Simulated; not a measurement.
# How Te2Mo absorbs and reflects light

Wanted: where Te2Mo starts to absorb, how strongly, and its refractive index.

Main program and level: unnamed code; DFT, PBE, plane-wave PAW, default files, scalar-relativistic, independent-particle optical response without local fields.

The experiments to compare with:

For MoTe2, 2H (alpha) (exfoliated flakes 32 nm to 20 um thick, from chemical vapour transport crystal, 300 K), “Surface transport and band gap structure of exfoliated 2H-MoTe2 crystals” (2014, arxiv:1407.1219) gives, by optical transmission spectroscopy: band gap (indirect optical gap from extrapolated square root of absorption …) 0.88 ± 0.05 eV [Extrapolated absorption onset; value is gap plus or minus an unresolved phonon energy …].

“Optical Constants of Several Multilayer Transition Metal Dichalcogenides Measured by Spectroscopic Ellipsometry in the 300–1700 nm Range: High Index, Anisotropy, and Hyperbolicity” (2022, pmc:9306003) reports for MoTe2, 2H, by spectroscopic ellipsometry (exfoliated thick multilayer flakes on Si): refractive index (in-plane n at 1550 nm) about 4.84.

## (1) The starting structure

It takes space group P6_3/mmc (No. 194, hexagonal). Conventional cell: a = 3.518 Å, b = 3.518 Å, c = 13.974 Å, α = 90.00°, β = 90.00°, γ = 120.00°. Te has 3 Mo at 2.72 Å nearest. Nearest to Mo lie 6 Te at 2.72 Å. Farther neighbours and most contacts between anions are not listed.

## (2) Ground state and bands

The self-consistent density comes first; it also tells whether there is a gap, which decides the occupations and the need for a Drude term.

This step: DFT, PBE, plane-wave PAW, default files, scalar-relativistic, ground state.

input.yaml reads:

```yaml
crystal:
  lattice:
    - [3.5182, 0.0, 0.0]
    - [-1.7591, 3.0468505756, 0.0]
    - [0.0, 0.0, 13.9736]
  atoms:
    - { symbol: Te, position: [0.6666666667, 0.3333333333, 0.379] }
    - { symbol: Te, position: [0.3333333333, 0.6666666667, 0.879] }
    - { symbol: Te, position: [0.6666666667, 0.3333333333, 0.121] }
    - { symbol: Te, position: [0.3333333333, 0.6666666667, 0.621] }
    - { symbol: Mo, position: [0.6666666667, 0.3333333333, 0.75] }
    - { symbol: Mo, position: [0.3333333333, 0.6666666667, 0.25] }
kpoints:
  mp_grid: { grid: [7, 7, 2] }
  band_path:
    path:
      - [[0.0, 0.0, 0.0], [0.5, 0.0, 0.0], [0.33333333, 0.33333333, 0.0], [0.0, 0.0, 0.0], [0.0, 0.0, 0.5], [0.5, 0.0, 0.5], [0.33333333, 0.33333333, 0.5], [0.0, 0.0, 0.5]]
      - [[0.5, 0.0, 0.5], [0.5, 0.0, 0.0]]
      - [[0.33333333, 0.33333333, 0.0], [0.33333333, 0.33333333, 0.5]]
    npoints: 7
scf:
  occupations: { method: fermi_dirac, width: 0.05 }
  n_extra_bands: 10
hamiltonian:
  xc: pbe
  pseudopotentials: { kind: paw }
output:
  forces: true
  stress: true
  populations: true
  write_bands: true
  write_density: true
  write_potential: true
  elf: true
  volumetric_format: npy
```

Command:

```bash
$ dft run input.yaml --threads 4 --pin off --max-ram 8192MiB --backend cpu --events-out ev --progress --plain --runs-dir out
```

Numbers of over 12 decimals in the logs are rounded to 6 here.

Log:

```text
scf.n_extra_bands = 10 over 46 filled bands (N_el = 92.0): the run solves 56 bands
Engine: dft, aarch64-unknown-linux-gnu
Pseudopotentials: kind: paw
Pseudopotential: Te, paw, valence charge 16, recommended cutoff 420 eV (normal), Te.paw
Pseudopotential: Mo, paw, valence charge 14, recommended cutoff 420 eV (normal), Mo.paw
Functional definition: PBE
  parameter kappa = 0.804
  parameter beta = 0.066725
  exchange = pbe_x(kappa = kappa, mu = beta*pi^2/3)
  correlation = pbe_c(beta = beta)
Crystal: 6 atoms, lattice volume = 149.789 Å³
Basis set: ecut = 420 eV, 2909 PW (Γ), exchange–correlation on 48×48×192 points (8 copies of the dense FFT grid, shifted against one another)
Bands: 56, of which v1, the nominal top of the filled ones, is band 46 counted from 1 (45 counted from 0)
Symmetry: 24 space group operations
Space group: P63/mmc (ITA 194), of the structure as read, at distance tolerance 5.3e-5 Å
k-points: 16 of 98
Non-local potential: Te, projectors of the file, l = 0: 2, l = 1: 2, l = 2: 2, l = 3: 2
Non-local potential: Mo, projectors of the file, l = 0: 3, l = 1: 2, l = 2: 2, l = 3: 1
PAW form: soft (Blöchl's): semilocal exchange-correlation on the pseudo side does not see the compensation charge
PAW one-centre angular grid: Te, 590 points (default); XC on 64 Gauss nodes
PAW one-centre angular grid: Mo, 590 points (default); XC on 64 Gauss nodes
Initial density: superposition of atomic densities (neutral atoms: chi_scale 0, normalization atom), corrected by the library's trained network
Initial wavefunctions: pseudopotential atomic-orbital guess
Functional: x = pbe(κ = 0.804, μ = 0.219515), c = pbe(β = 0.066725)
SCF iter   1: F=—  HF=-37833.381034 eV  |F-HF|=—  |Δ(HF+E_count)|=         —  Δρ=4.19e-3  dr2=9.04e-3  ethr=1.77e-3  ⟨swp⟩=7.8  Hψ=3541  notcnv=0
preconditioner: auto → Resta (q_TF=auto, 2.515 Å⁻¹)  ε∞=6.9  [insulator: Δε(μ)=0.848 eV  Ē_g=7.480 eV  σ=0.050 eV  W_gap=1.00  n_scr=52 (ndim 8)  ℏωp=18.2 eV  f_vac=0.021  D(μ)=0.00/eV (n_scr^D=0)  ε∞_Penn≈6.9]
SCF iter   2: F=—  HF=-37833.389243 eV  |F-HF|=—  |Δ(HF+E_count)|=   8.21e-3  Δρ=2.48e-3  dr2=3.12e-3  ethr=9.82e-6  ⟨swp⟩=2.0  Hψ=1354  notcnv=0  defer=8
SCF iter   3: F=—  HF=-37833.393160 eV  |F-HF|=—  |Δ(HF+E_count)|=   3.92e-3  Δρ=1.02e-3  dr2=2.24e-3  ethr=3.39e-6  ⟨swp⟩=2.0  Hψ=1094  notcnv=0  defer=8
SCF iter   4: F=—  HF=-37833.393503 eV  |F-HF|=—  |Δ(HF+E_count)|=   3.43e-4  Δρ=1.19e-4  dr2=1.82e-5  ethr=2.44e-6  ⟨swp⟩=2.0  Hψ=1079  notcnv=0  defer=8
SCF iter   5: F=—  HF=-37833.393581 eV  |F-HF|=—  |Δ(HF+E_count)|=   7.76e-5  Δρ=5.20e-5  dr2=4.54e-6  ethr=1.98e-8  ⟨swp⟩=3.0  Hψ=1627  notcnv=0  defer=8
SCF iter   6: F=—  HF=-37833.393590 eV  |F-HF|=—  |Δ(HF+E_count)|=   9.39e-6  Δρ=1.27e-5  dr2=3.12e-7  ethr=4.93e-9  ⟨swp⟩=2.0  Hψ=1149  notcnv=0  defer=8
SCF iter   7: F=-37833.393590 eV  HF=-37833.393590 eV  |F-HF|=1.15e-8  |Δ(HF+E_count)|=   3.86e-7  Δρ=4.49e-6  dr2=4.31e-8  ethr=1.09e-10  ⟨swp⟩=14.5  Hψ=6214  notcnv=0
SCF 1 converged in 7 iterations: F = -37833.393590 eV  dr2 = 4.31e-8
  greatest PAW one-centre occupation: 0.998 electrons in one spin orbital (limit 2), on the Mo atom at site 5 (counted from 0), in its partial waves of l = 0
NSCF: frozen V_eff on 66 k-points
SCF converged after 7 iterations
Free energy (F): -37833.393590 eV
Harris-Foulkes:  -37833.393590 eV  (|F-HF|=1.15e-8)
Internal energy: -37833.393569 eV  (E = F + TS)
E sigma→0 (E₀):  -37833.393580 eV
Entropy (-TS):   -0.000021 eV (-0.004 meV/atom)
Fermi energy:    12.849133 eV
--- Per-component energies (eV) ---
  E_band       = -1144.055771
  E_kinetic    = 1609.781809
  E_local      = -7394.326326  (includes V_loc(G=0)·N_el)
  E_nonlocal   = -952.601124
  E_hartree    = 4140.469306
  E_xc         = -866.131323
  E_vxc        = -877.435032  (∫ρ·V_xc dr)
  E_paw        = -25053.963695  (= ΣΔE_a)
  E_vpaw       = -1810.416779  (= ΣTr[D̂ρ^β])
  E_aug_tail   = -0.000600  (compensation charges beyond the density's cutoff)
  E_ewald      = -9316.621616
  E_smearing   = -0.000021  (= −TS)
  E_closure    = -0.000000  (closes the sum)
  Σ components = -37833.393590   (vs F -37833.393590, Δ=0.00e0)
--- Forces (eV/Å), atoms counted from 1 ---
  atom   1  Te    -0.00000000    -0.00000000     0.17495027
  atom   2  Te    -0.00000000     0.00000000     0.17495027
  atom   3  Te    -0.00000000    -0.00000000    -0.17495027
  atom   4  Te     0.00000000     0.00000000    -0.17495027
  atom   5  Mo     0.00000000    -0.00000000     0.00000000
  atom   6  Mo    -0.00000000     0.00000000     0.00000000
  max |Σ_I F_I| component: 2.78e-17 eV/Å
--- Stress (GPa, compression-positive) ---
        2.716296      -0.000000       0.000000
       -0.000000       2.716296       0.000000
        0.000000       0.000000       3.373552
  P = ⅓ Tr σ = 2.9354 GPa (29.354 kbar)
--- Band table (eV; the first three rows and the last of 16) ---
  k-point 0: bands = [... 42 lower, 11.4634, 11.4634, 12.1537, 12.4778, 15.3793, 15.3793, 15.5121, 15.5121, ... 6 higher]
  k-point 1: bands = [... 42 lower, 11.4458, 11.4458, 12.3964, 12.3964, 15.4169, 15.4169, 15.4169, 15.4169, ... 6 higher]
  k-point 2: bands = [... 42 lower, 11.3334, 11.4846, 12.1565, 12.3033, 14.5369, 14.6825, 14.7366, 14.7977, ... 6 higher]
  k-point 15: bands = [... 42 lower, 10.5890, 10.5890, 12.1301, 12.1301, 13.6137, 13.6137, 14.1572, 14.1572, ... 6 higher]
--- Löwdin populations: 6 sites ---
  site symbol       q [e]
     0     Te     15.8710
     1     Te     15.8710
     2     Te     15.8710
     3     Te     15.8710
     4     Mo     14.0617
     5     Mo     14.0617
  spilling = 0.004270 (of n_electrons = 92.000000)
```

Elapsed: 6.8 s, on 4 threads of Arm Neoverse V1, shared host; peak memory 0.66 GiB; 24 s of CPU time.

The column dr2 measures how far the density is from self-consistency, as an energy; F and HF (Harris–Foulkes) agree once it is small.

Read-outs, printed or worked out from the files:

```
free energy                  : -37833.3936 eV
Fermi energy                 : 12.85 eV
gap by band count            : 0.8406 eV
electrons                    : 92
symmetry operations          : 24
pressure                     : 2.935 GPa
volume                       : 149.8 Å³
gap on the path              : 0.7124 eV
least direct gap on the path : 1.041 eV
```

There is a gap, 0.71 eV on the path, so no carriers' term is needed. The cell is left with a pressure of 2.9 GPa and forces up to 0.17 eV/Å, as it stands unrelaxed at this level.

Electronic bands along the path, in eV, zero at the Fermi level; v1 is the highest filled band, c1 the lowest empty one:

```tsv
point	v4	v3	v2	v1	c1	c2	c3	c4
Γ	-1.39	-1.39	-0.69	-0.37	2.53	2.53	2.66	2.66
0.57 of the way	-1.45	-1.43	-1.39	-1.35	0.73	1.31	1.36	1.60
M	-1.38	-1.33	-0.97	-0.69	0.89	0.95	1.08	1.42
0.57 of the way	-2.31	-2.01	-0.86	-0.61	0.78	0.90	1.25	1.50
K	-2.21	-2.21	-0.68	-0.44	0.60	0.60	0.79	1.80
0.57 of the way	-1.43	-1.29	-1.09	-0.94	0.69	1.27	1.38	1.40
Γ	-1.39	-1.39	-0.69	-0.37	2.53	2.53	2.66	2.66
0.43 of the way	-1.39	-1.39	-0.60	-0.38	2.54	2.54	2.63	2.63
A	-1.40	-1.40	-0.45	-0.45	2.57	2.57	2.57	2.57
0.43 of the way	-1.67	-1.67	-1.06	-1.06	1.25	1.25	1.84	1.84
L	-1.34	-1.34	-0.83	-0.83	0.92	0.92	1.27	1.27
0.57 of the way	-2.27	-2.27	-0.74	-0.74	0.85	0.85	1.47	1.47
H	-2.37	-2.37	-0.58	-0.58	0.61	0.61	1.25	1.25
0.57 of the way	-1.39	-1.39	-1.07	-1.07	0.95	0.95	1.51	1.51
A	-1.40	-1.40	-0.45	-0.45	2.57	2.57	2.57	2.57
jump to L	-1.34	-1.34	-0.83	-0.83	0.92	0.92	1.27	1.27
0.43 of the way	-1.36	-1.33	-0.92	-0.74	0.90	0.94	1.16	1.36
M	-1.38	-1.33	-0.97	-0.69	0.89	0.95	1.08	1.42
jump to K	-2.21	-2.21	-0.68	-0.44	0.60	0.60	0.79	1.80
0.57 of the way	-2.29	-2.29	-0.65	-0.50	0.60	0.60	0.96	1.57
H	-2.37	-2.37	-0.58	-0.58	0.61	0.61	1.25	1.25
```

Valence density in the ac plane at fractional y = 0.333, with atoms of Te and Mo within 0.2 Å of it. It is the smooth field of the valence electrons, not physical close to the nuclei.

Ten steps, logarithmic in the rise over the least value, from '_' (0 e/Å³) to '@' (14 e/Å³), each cell a mean:
```
____________________________
..::::::....______________..
::::----::::......____....::
::::::::::::::::::::::::::::
::::::::::::--==++**++++--::
::........--==##%%%%%%##**--
::........::==**########++--
::::::::::::::--======--::::
::::----::::::............::
::::::::::::....________....
............________________
____________________________
____________....::::::....__
..______..::--==++****++--::
::......::--==##@@@@@@%%**--
::......::::--**%%%%%%##==--
::::....::::::----------::::
::::::::::::................
::::::::::::::::::::::::::::
::......::::----==++++==--::
::......::--==##%%@@@@%%++--
::..__....::==**%%@@@@##++--
..________..::--======--::..
______________..........____
```
Atoms in or near the plane, at fractional coordinates: Te at (0.67, 0.38), Te at (0.67, 0.12), Mo at (0.67, 0.75).

Electrostatic potential energy in the ac plane at fractional y = 0.333, with atoms of Te and Mo within 0.2 Å of it. With pseudopotentials it is smooth inside the atoms' cores, unlike the true potential.

Ten even steps from '_' (-34 eV) to '@' (33 eV), each cell a mean:
```
############################
************################
**++==++++****############**
**++++++********************
************++--::::::--==**
**######**++::__________..==
**######**++--__________::==
**************++======++++**
**++++++++****##########****
**++++++++****############**
##******####################
############################
##############**********####
**########**++==++**++====++
****####**++==##@@@@@@%%++==
****####**++==++##%%%%**====
**************++++++++++****
**++++++******##########****
****++++********************
************++====++++==++**
****####**++==**@@@@@@%%====
**######**++==**%%@@@@##====
##########****++======++++**
############################
```
Atoms in or near the plane, at fractional coordinates: Te at (0.67, 0.38), Te at (0.67, 0.12), Mo at (0.67, 0.75).

(Part 1 of 2 ends here.)

[Logs are printed without paths, hosts, clocks, repeated set-up lines and the standing remarks that a program may print on its own settings, such as how far it seeks lower states.]

[Hosts, paths, dates, database ids (printed as entryN), source tags and the programs' standing remarks are cut or masked in the printed files.]
